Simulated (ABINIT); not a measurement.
Two runs on TiO2 (Rutile).

```
Ti O
1.0
     4.59220    0.00000    0.00000
     0.00000    4.59220    0.00000
     0.00000    0.00000    2.95740
Ti O
2 4
Direct
  0.00000 0.00000 0.00000
  0.50000 0.50000 0.50000
  0.30496 0.30496 0.00000
  0.19504 0.80496 0.50000
  0.69504 0.69504 0.00000
  0.80496 0.19504 0.50000
```

The cell and positions come from the Crystallography Open Database and are kept as given unless a step says otherwise.

The first (ABINIT, G0W0 on LDA, norm-conserving files, 2×2×4 mesh, 157 bands, screening to 130.6 eV, Godby-Needs plasmon pole) moved the gap on the mesh from 1.84 eV to 3.29 eV.

Q: What gap does the second give (ABINIT, G0W0 on LDA, norm-conserving files, 2×2×4 mesh, 157 bands, screening to 130.6 eV, contour deformation)?

3.30 eV, that is +0.01 eV from the first. These two treatments agree here; that need not hold for other pole counts or grids.

The 2×2×4 mesh is coarse for this cell, which bears on the long-range parts of exchange and screening.

Wall times in the study that this comes from, which may hold more runs than are used here (ABINIT, LDA, TiO2, 6 atoms, cutoff 38 Ha), all on 4 MPI ranks of Arm Neoverse V2, shared host:

| run | k-mesh | bands | screening cutoff | frequencies | wall time |
| --- | --- | --- | --- | --- | --- |
| SCF | 4×4×8 | – | – | – | 50 s |
| states at fixed density | 2×2×4 | 165 | – | – | 2.7 min |
| screening | 2×2×4 | 157 | 4.8 Ha | plasmon pole | 53 s |
| G0W0 self-energy | 2×2×4 | 157 | 4.8 Ha | plasmon pole | 2.2 min |
| screening | 2×2×4 | 157 | 4.8 Ha | – | 2.3 min |
| G0W0 self-energy | 2×2×4 | 157 | 4.8 Ha | contour deformation | 77 s |

Each time is that of one step. Some steps read the files of earlier runs, which need not all be listed here.

[Paths, hosts, dates, memory and timing lines, banners, echoed tables and standing remarks are left out of the program output.]

[Logs are printed without paths, hosts, clocks, repeated set-up lines and the standing remarks that a program may print on its own settings, such as how far it seeks lower states.]

[Runs of the session that timed out or met a known fault of the program may be left out.]

[Hosts, paths, dates, database ids (printed as entryN), source tags and the programs' standing remarks are cut or masked in the printed files.]

[G0W0 gaps are taken among the corrected bands and points alone; a level outside them can change the order at an edge.]

[Where the unnamed code stands beside ABINIT at settings called matched, ABINIT's density can come from a denser mesh and the files from another edition; pairs whose starting gaps differed by over 0.03 eV were left out, so agreement reads better than it is.]
